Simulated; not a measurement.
## Ca5Zn3 (I4/mcm) as a reference phase

A reference phase for chemical potentials: Ca5Zn3 (I4/mcm).

Calculated with an electronic-structure code; plane-wave PAW DFT, r2SCAN; relaxation of a reference phase for chemical potentials; PAW set soft_1.

### Step 1. The starting structure

Symmetry: I4/mcm, No. 140, tetragonal system. Conventional cell: a = 7.862 Å, b = 7.862 Å, c = 15.265 Å, α = 90.00°, β = 90.00°, γ = 90.00°. Nearest to Ca lie 4 Zn at 3.16 Å. Ca has 5 Zn at 3.20 to 3.31 Å nearest. Nearest to Zn lie 8 Ca at 3.31 Å. Nearest to Zn lie 1 Zn at 2.55 Å and 8 Ca at 3.16 to 3.27 Å. Farther neighbours are not listed.

### Step 2. Reference phase

Cell and atoms are relaxed together, until forces and stress fall under their thresholds.

r2scan/input.yaml

```yaml
crystal:
  lattice:
    - [-3.9310869, 3.9310869, 7.6323701]
    - [3.9310869, -3.9310869, 7.6323701]
    - [3.9310869, 3.9310869, -7.6323701]
  atoms:
    - { symbol: Ca, position: [0.0, 0.0, 0.0] }
    - { symbol: Ca, position: [0.5, 0.5, 0.0] }
    - { symbol: Ca, position: [0.8178659, 0.3178659, 0.84239214] }
    - { symbol: Ca, position: [0.3178659, 0.47547376, 0.5] }
    - { symbol: Ca, position: [0.97547376, 0.8178659, 0.5] }
    - { symbol: Ca, position: [0.6821341, 0.52452624, 0.5] }
    - { symbol: Ca, position: [0.02452624, 0.1821341, 0.5] }
    - { symbol: Ca, position: [0.52452624, 0.02452624, 0.84239214] }
    - { symbol: Ca, position: [0.1821341, 0.6821341, 0.15760786] }
    - { symbol: Ca, position: [0.47547376, 0.97547376, 0.15760786] }
    - { symbol: Zn, position: [0.25, 0.25, 0.0] }
    - { symbol: Zn, position: [0.75, 0.75, 0.0] }
    - { symbol: Zn, position: [0.88527279, 0.38527279, 0.27054558] }
    - { symbol: Zn, position: [0.38527279, 0.11472721, 0.5] }
    - { symbol: Zn, position: [0.61472721, 0.88527279, 0.5] }
    - { symbol: Zn, position: [0.11472721, 0.61472721, 0.72945442] }
basis:
  ecutwfc: 500
  xc_grid: 2
hamiltonian:
  xc: r2scan
  pseudopotentials: { kind: paw, paw: { folder: soft_1 } }
kpoints:
  mp_grid: { grid: [7, 7, 7] }
scf:
  occupations: { method: fermi_dirac, width: 0.05 }
  max_iter: 150
output:
  forces: true
  stress: true
relax:
  f_tol: 0.01
  max_steps: 60
  cell: {}
checkpoint:
  write: "../r2scan.run"
  compress: false
  write_wavefunctions: false
  write_every: 100000
```

The run is started by

```console
dft run input.yaml --threads 4 --pin off --max-ram 6594MiB --backend cpu --events-out ev --progress --plain --runs-dir out
```

Numbers of over 12 decimals in the logs are rounded to 6 here.

Log:

```text
[... repeated set-up lines and file paths are left out, and long positions are rounded to six places ...]
Engine: dft, x86_64-unknown-linux-gnu
Pseudopotentials: kind: paw
Pseudopotential: Ca, paw, valence charge 10, recommended cutoff 500 eV (meta_gga), soft_1/Ca.paw
Pseudopotential: Zn, paw, valence charge 12, recommended cutoff 500 eV (meta_gga), soft_1/Zn.paw
Functional definition: r2SCAN
  parameter k0 = 0.174
  parameter k1 = 0.065
  parameter a1 = 4.9479
  exchange = r2scan_x(k0 = k0, k1 = k1, a1 = a1)
  correlation = r2scan_c
Crystal: 16 atoms, lattice volume = 471.786 Å³
Basis set: ecut = 500 eV, 12031 PW (Γ), exchange–correlation on 144×144×144 points (8 copies of the dense FFT grid, shifted against one another)
Bands: 104, of which v1, the nominal top of the filled ones, is band 86 counted from 1 (85 counted from 0)
Symmetry: 16 space group operations
Space group: I4/mcm (ITA 140), of the structure as read, at distance tolerance 7.8e-5 Å
k-points: 40 of 343
Non-local potential: Ca, projectors of the file, l = 0: 3, l = 1: 2, l = 2: 2
Non-local potential: Zn, projectors of the file, l = 0: 2, l = 1: 2, l = 2: 3, l = 3: 1
PAW form: soft (Blöchl's): semilocal exchange-correlation on the pseudo side does not see the compensation charge
PAW frozen core: Ca, regenerated for the run's functional (the file was generated under x = pbe(κ = 0.804, μ = 0.219515), c = pbe(β = 0.066725))
PAW frozen core: Zn, regenerated for the run's functional (the file was generated under x = pbe(κ = 0.804, μ = 0.219515), c = pbe(β = 0.066725))
PAW one-centre angular grid: Ca, 302 points (default); XC on 160 Gauss nodes
PAW one-centre angular grid: Zn, 590 points (default); XC on 160 Gauss nodes
Initial density: superposition of atomic densities (chi_scale 0.1, normalization cell, long waves kept (reshape's long-wave potential 0.06 eV rms))
Initial wavefunctions: pseudopotential atomic-orbital guess
Functional: x = r2scan, c = r2scan; τ floored in thin density (d = 2e-4 eV/Å³)
SCF iter   1: F=—  HF=-38179.133238 eV  |F-HF|=—  |Δ(HF+E_count)|=         —  Δρ=7.28e-2  dr2=2.70e1  dr2_τ=1.14e-1  ethr=3.10e-3  ⟨swp⟩=12.6  Hψ=22388  notcnv=0  defer=3
preconditioner: auto → Kerker (q_TF=auto, 2.306 Å⁻¹)  [metal: Δε(μ)=0.004 eV  Ē_g=4.446 eV  σ=0.050 eV  W_gap=0.02  n_scr=104 (ndim 8)  ℏωp=16.4 eV  f_vac=0.000  D(μ)=15.24/eV (n_scr^D=112)]
SCF iter   2: F=—  HF=-38174.802401 eV  |F-HF|=—  |Δ(HF+E_count)|=    4.33e0  Δρ=2.92e-2  dr2=2.31e0  dr2_τ=6.46e-2  ethr=3.10e-3  ⟨swp⟩=3.0  Hψ=9817  notcnv=0  defer=12
SCF iter   3: F=—  HF=-38173.855693 eV  |F-HF|=—  |Δ(HF+E_count)|=   9.47e-1  Δρ=1.15e-2  dr2=1.34e0  dr2_τ=1.36e-2  ethr=1.35e-3  ⟨swp⟩=2.1  Hψ=7299  notcnv=0  defer=65
SCF iter   4: F=—  HF=-38173.840746 eV  |F-HF|=—  |Δ(HF+E_count)|=   1.49e-2  Δρ=6.83e-3  dr2=1.96e-1  dr2_τ=2.18e-3  ethr=7.81e-4  ⟨swp⟩=3.0  Hψ=7661  notcnv=0  defer=79
SCF iter   5: F=—  HF=-38173.910932 eV  |F-HF|=—  |Δ(HF+E_count)|=   7.02e-2  Δρ=2.55e-3  dr2=1.47e-2  dr2_τ=4.88e-4  ethr=1.14e-4  ⟨swp⟩=3.0  Hψ=6979  notcnv=0  defer=79
SCF iter   6: F=—  HF=-38173.912414 eV  |F-HF|=—  |Δ(HF+E_count)|=   1.48e-3  Δρ=1.14e-3  dr2=4.86e-3  dr2_τ=5.51e-5  ethr=8.52e-6  ⟨swp⟩=2.0  Hψ=6115  notcnv=0  defer=79
SCF iter   7: F=—  HF=-38173.911430 eV  |F-HF|=—  |Δ(HF+E_count)|=   9.84e-4  Δρ=3.03e-4  dr2=9.40e-4  dr2_τ=1.02e-5  ethr=2.83e-6  ⟨swp⟩=2.0  Hψ=5531  notcnv=0  defer=79
SCF iter   8: F=—  HF=-38173.911728 eV  |F-HF|=—  |Δ(HF+E_count)|=   2.98e-4  Δρ=1.39e-4  dr2=9.48e-5  dr2_τ=1.35e-6  ethr=5.46e-7  ⟨swp⟩=3.0  Hψ=7916  notcnv=0  defer=79
SCF iter   9: F=—  HF=-38173.911540 eV  |F-HF|=—  |Δ(HF+E_count)|=   1.88e-4  Δρ=4.67e-5  dr2=1.02e-5  dr2_τ=1.01e-7  ethr=5.51e-8  ⟨swp⟩=2.0  Hψ=5938  notcnv=0  defer=79
SCF iter  10: F=—  HF=-38173.911538 eV  |F-HF|=—  |Δ(HF+E_count)|=   1.90e-6  Δρ=1.32e-5  dr2=7.90e-7  dr2_τ=1.13e-8  ethr=5.93e-9  ⟨swp⟩=2.0  Hψ=5374  notcnv=0  defer=79
SCF iter  11: F=-38173.911538 eV  HF=-38173.911538 eV  |F-HF|=1.70e-8  |Δ(HF+E_count)|=   5.76e-8  Δρ=2.78e-6  dr2=5.07e-8  dr2_τ=2.81e-9  ethr=5.81e-11  ⟨swp⟩=3.0  Hψ=16960  notcnv=0
SCF 1 converged in 11 iterations: F = -38173.911538 eV  dr2 = 5.07e-8
  greatest PAW one-centre occupation: 0.995 electrons in one spin orbital (limit 2), on the Ca atom at site 1 (counted from 0), in its partial waves of l = 0
relax step   1: F+E_penalty+E_count = -38173.91153816 eV  Δ(F+E_penalty+E_count) = +0.000e0 eV  max|allowed force component| = 1.862e-2 eV/Å  Δτ_max = 0.0000 Å  P = -0.106 GPa  Ω = 471.786 Å³  (11 SCF iters, dr2 threshold 1.00e-7 eV, accepted)
[... the SCF cycles and remarks between the steps are left out from here to the last step ...]
relax step   2: F+E_penalty+E_count = -38173.91287762 eV  Δ(F+E_penalty+E_count) = -1.339e-3 eV  max|allowed force component| = 1.687e-2 eV/Å  Δτ_max = 0.0043 Å  P = -0.022 GPa  Ω = 470.577 Å³  energy of the carried Pulay correction = +1.913e-4 eV  (8 SCF iters, dr2 threshold 4.69e-8 eV, accepted)
relax step   3: F+E_penalty+E_count = -38173.91369888 eV  Δ(F+E_penalty+E_count) = -8.213e-4 eV  max|allowed force component| = 2.702e-3 eV/Å  Δτ_max = 0.0052 Å  P = +0.025 GPa  Ω = 470.006 Å³  energy of the carried Pulay correction = +2.819e-4 eV  (9 SCF iters, dr2 threshold 1.78e-8 eV, accepted)
relax step   4: F+E_penalty+E_count = -38173.91304847 eV  Δ(F+E_penalty+E_count) = +6.504e-4 eV  max|allowed force component| = 1.045e-2 eV/Å  Δτ_max = 0.0021 Å  P = -0.099 GPa  Ω = 472.160 Å³  energy of the carried Pulay correction = -5.920e-5 eV  (9 SCF iters, dr2 threshold 1.19e-8 eV, rejected (line search))
relax step   5: F+E_penalty+E_count = -38173.91417341 eV  Δ(F+E_penalty+E_count) = -4.745e-4 eV  max|allowed force component| = 5.083e-4 eV/Å  Δτ_max = 0.0020 Å  P = +0.009 GPa  Ω = 470.348 Å³  energy of the carried Pulay correction = +2.277e-4 eV  (11 SCF iters, accepted)
relax step   6: F+E_penalty+E_count = -38173.91423521 eV  Δ(F+E_penalty+E_count) = -6.179e-5 eV  max|allowed force component| = 3.499e-4 eV/Å  Δτ_max = 0.0016 Å  P = -0.001 GPa  Ω = 470.574 Å³  energy of the carried Pulay correction = +1.918e-4 eV  (10 SCF iters, accepted)
Initial wavefunctions: pseudopotential atomic-orbital guess (no wavefunctions were taken with the density)
iter 1 solved again at ethr=7.71e-7 eV; its pass at ethr=3.10e-3 eV (dr2=1.33e-3 eV) is discarded
SCF iter   1: F=—  HF=-38173.914199 eV  |F-HF|=—  |Δ(HF+E_count)|=         —  Δρ=2.88e-5  dr2=1.62e-7  dr2_τ=3.74e-7  ethr=7.71e-7  ⟨swp⟩=3.0  Hψ=31708  notcnv=0
eigensolver tolerance schedule: the retry pair's looser diagonalisation over-reported the residual by 8173.59 of it (diagonalisation noise at an unbounded share of the residual, at the tolerance the schedule requests for it); [...]
SCF iter   2: F=—  HF=-38173.914050 eV  |F-HF|=—  |Δ(HF+E_count)|=   1.49e-4  Δρ=1.50e-5  dr2=6.11e-8  dr2_τ=2.24e-7  ethr=9.44e-11  ⟨swp⟩=3.0  Hψ=8158  notcnv=0
SCF iter   3: F=—  HF=-38173.914063 eV  |F-HF|=—  |Δ(HF+E_count)|=   1.28e-5  Δρ=2.89e-6  dr2=1.53e-8  dr2_τ=1.74e-9  ethr=3.55e-11  ⟨swp⟩=2.0  Hψ=7332  notcnv=0
SCF iter   4: F=—  HF=-38173.914063 eV  |F-HF|=—  |Δ(HF+E_count)|=   4.52e-8  Δρ=3.38e-7  dr2=5.06e-10  dr2_τ=1.53e-10  ethr=8.90e-12  ⟨swp⟩=2.0  Hψ=5609  notcnv=0
SCF iter   5: F=-38173.914063 eV  HF=-38173.914063 eV  |F-HF|=1.53e-10  |Δ(HF+E_count)|=   2.09e-9  Δρ=1.94e-7  dr2=1.49e-10  dr2_τ=1.03e-11  ethr=1.00e-12  ⟨swp⟩=4.0  Hψ=11997  notcnv=0
SCF 7 converged in 5 iterations: F = -38173.914063 eV  dr2 = 1.49e-10
relax step   7: F+E_penalty+E_count = -38173.91406297 eV  Δ(F+E_penalty+E_count) = +1.722e-4 eV  max|allowed force component| = 3.526e-4 eV/Å  Δτ_max = 0.0000 Å  P = -0.001 GPa  Ω = 470.574 Å³  stress off target by 2.44e-3 GPa  SCF on the basis re-selected at this cell (its energy is not comparable with the rows above)  (5 SCF iters)
basis re-selected at this cell: Δ(F+E_penalty+E_count) = +1.722e-4 eV, ΔP = -0.000 GPa vs the last step (what re-selecting the basis moved, of the pressure what is left beyond the Pulay correction that the steps carried, after the strain that the cell walked [...]
SCF converged after 5 iterations
Free energy (F): -38173.914063 eV
Harris-Foulkes:  -38173.914063 eV  (|F-HF|=1.53e-10)
Internal energy: -38173.792082 eV  (E = F + TS)
E sigma→0 (E₀):  -38173.853072 eV
Entropy (-TS):   -0.121981 eV (-7.624 meV/atom)
Fermi energy:    6.550899 eV
--- Per-component energies (eV) ---
  E_band       = -1665.927069
  E_kinetic    = 3397.887681
  E_local      = -21174.821179  (includes V_loc(G=0)·N_el)
  E_nonlocal   = 5822.715045
  E_hartree    = 7765.532262
  E_xc         = -1671.525944
  E_vxc        = -2084.151744  (∫ρ·V_xc dr)
  E_paw        = -20189.672107  (= ΣΔE_a)
  E_vpaw       = -3284.299010  (= ΣTr[D̂ρ^β])
  E_aug_tail   = 0.000394  (compensation charges beyond the density's cutoff)
  E_vtau       = 125.677321  (kinetic-family band-sum trace: ∫τ·v_τ [+ j·A + Jᵃ·Aᵃ] dr)
  E_ewald      = -12120.605877
  E_core_change = -3.302356  (= ΣΔE_core)
  E_smearing   = -0.121981  (= −TS)
  E_closure    = -0.000000  (closes the sum)
  Σ components = -38173.914063   (vs F -38173.914063, Δ=0.00e0)
--- Forces (eV/Å), atoms counted from 1 ---
  atom   1  Ca    -0.00000000    -0.00000000     0.00000000
  atom   2  Ca    -0.00000000    -0.00000000     0.00000000
  atom   3  Ca    -0.00035263    -0.00035263     0.00024000
  atom   4  Ca     0.00035263    -0.00035263     0.00024000
  atom   5  Ca    -0.00035263     0.00035263     0.00024000
  atom   6  Ca    -0.00035263     0.00035263    -0.00024000
  atom   7  Ca     0.00035263    -0.00035263    -0.00024000
  atom   8  Ca    -0.00035263    -0.00035263    -0.00024000
  atom   9  Ca     0.00035263     0.00035263    -0.00024000
  atom  10  Ca     0.00035263     0.00035263     0.00024000
  atom  11  Zn    -0.00000000     0.00000000     0.00000000
  atom  12  Zn     0.00000000     0.00000000    -0.00000000
  atom  13  Zn     0.00016917     0.00016917    -0.00000000
  atom  14  Zn    -0.00016917     0.00016917     0.00000000
  atom  15  Zn     0.00016917    -0.00016917    -0.00000000
  atom  16  Zn    -0.00016917    -0.00016917     0.00000000
  max |Σ_I F_I| component: 1.41e-18 eV/Å
--- Stress (GPa, compression-positive) ---
       -0.002439      -0.000000      -0.000000
       -0.000000      -0.002439       0.000000
       -0.000000       0.000000       0.001760
  P = ⅓ Tr σ = -0.0010 GPa (-0.010 kbar)
--- Relaxed structure (6 steps of the walk, 5 accepted, 1 SCFs on fresh bases) ---
  F+E_penalty+E_count = -38173.91406297 eV   max|allowed force component| = 3.526e-4 eV/Å   (the final SCF, on the basis selected at the relaxed cell)
  cell:  # Å, volume = 470.5741 Å³
    - [-3.910093, 3.910093, 7.694739]
    - [3.910093, -3.910093, 7.694739]
    - [3.910093, 3.910093, -7.694739]
  atoms:
    - { symbol: Ca, position: [0, 0, 0] }
    - { symbol: Ca, position: [0.500000, 0.500000, 0] }
    - { symbol: Ca, position: [0.818927, 0.318927, 0.844136] }
    - { symbol: Ca, position: [0.318927, 0.474791, 0.5] }
    - { symbol: Ca, position: [0.974791, 0.818927, 0.5] }
    - { symbol: Ca, position: [0.681073, 0.525209, 0.5] }
    - { symbol: Ca, position: [0.025209, 0.181073, 0.5] }
    - { symbol: Ca, position: [0.525209, 0.025209, 0.844136] }
    - { symbol: Ca, position: [0.181073, 0.681073, 0.155864] }
    - { symbol: Ca, position: [0.474791, 0.974791, 0.155864] }
    - { symbol: Zn, position: [0.250000, 0.250000, 0] }
    - { symbol: Zn, position: [0.750000, 0.750000, 0] }
    - { symbol: Zn, position: [0.886050, 0.386050, 0.272100] }
    - { symbol: Zn, position: [0.386050, 0.113950, 0.500000] }
    - { symbol: Zn, position: [0.613950, 0.886050, 0.500000] }
    - { symbol: Zn, position: [0.113950, 0.613950, 0.727900] }
```

Run time: 5.3 min. Hardware: 4 threads of Intel Xeon Platinum 8375C at 2.90GHz (Ice Lake), shared host; peak memory 3.2 GiB.

Relaxation path:

```csv
step,energy less that of the first step (eV),largest force component (eV/Å),pressure (GPa),volume (Å³)
1,0.0000,0.0186,-0.11,471.79
2,-0.0013,0.0169,-0.02,470.58
3,-0.0022,0.0027,0.02,470.01
4,-0.0015,0.0105,-0.10,472.16
5,-0.0026,0.0005,0.01,470.35
6,-0.0027,0.0003,0.00,470.57
7*,-0.0025,0.0004,0.00,470.57
```

Relaxation steps marked * repeat the geometry before them on a plane-wave basis chosen anew for their cell, so energy and pressure can jump there. Relaxation step 4 was tried and not accepted.

Forces are held to the 16 operations that the run works with; a distortion that breaks them can't arise in this run.

```csv
"conventional cell, symmetrised",before,after,change
a (Å),7.862,7.820,-0.5 %
b (Å),7.862,7.820,-0.5 %
c (Å),15.265,15.389,+0.8 %
volume (Å³/atom),29.49,29.41,-0.3 %
```

The atoms that moved most (Å, as changes of fractional coordinates times the final cell):

```csv
atom,dx,dy,dz,length
Ca3,0.007,0.007,0.003,0.010
Ca4,-0.007,0.007,0.003,0.010
Ca8,0.007,0.007,-0.003,0.010
Ca7,-0.007,0.007,-0.003,0.010
Ca10,-0.007,-0.007,0.003,0.010
Ca5,0.007,-0.007,0.003,0.010
Ca9,-0.007,-0.007,-0.003,0.010
Ca6,0.007,-0.007,-0.003,0.010
```

The relaxed structure:

```xyz
16
Lattice="-3.9101 3.9101 7.6947 3.9101 -3.9101 7.6947 3.9101 3.9101 -7.6947" Properties=species:S:1:pos:R:3 pbc="T T T"
Ca    0.0000    0.0000    0.0000
Ca    0.0000    0.0000    7.6947
Ca    1.3456    5.2557    2.2601
Ca    2.5645    1.3456    2.2601
Ca    1.3456    2.5645    9.9548
Ca    1.3456    2.5645    5.4347
Ca    2.5645    1.3456   -2.2601
Ca    1.3456    5.2557   -2.2601
Ca    2.5645   -1.3456    5.4347
Ca    2.5645   -1.3456    9.9548
Zn    0.0000    0.0000    3.8474
Zn    0.0000    0.0000   11.5421
Zn   -0.8911    3.0190    7.6947
Zn    0.8911    3.0190    0.0000
Zn    3.0190    0.8911    7.6947
Zn    4.8012    0.8911    0.0000
```

Numbers from this step:

```yaml
energy_per_atom_on_the_program_s_zero: -2385.8658 eV
```

### Step 3. What came out

```
formation energy from Ca (fcc) and Zn (hcp) : -0.193 eV/atom
volume per atom, start and end              : 29.49 and 29.41 Å³
cell vectors at the end, lengths            : 9.476, 9.476, 9.476 Å
```

**Reading.** The cell shrank by 0.3 % in volume. From the first step to the last the energy fell by 0.003 eV, across changes of basis, and the largest move was 0.010 Å (Ca3 and 7 other atoms alike). The energy per atom is on the program's own zero and has a meaning only in differences between runs alike.

[Logs are printed without paths, hosts, clocks, repeated set-up lines and the standing remarks that a program may print on its own settings, such as how far it seeks lower states.]

[Elemental Th, Pa, Ac and Ra were run at their measured lattice, without relaxation.]

[Hosts, paths, dates, database ids (printed as entryN), source tags and the programs' standing remarks are cut or masked in the printed files.]
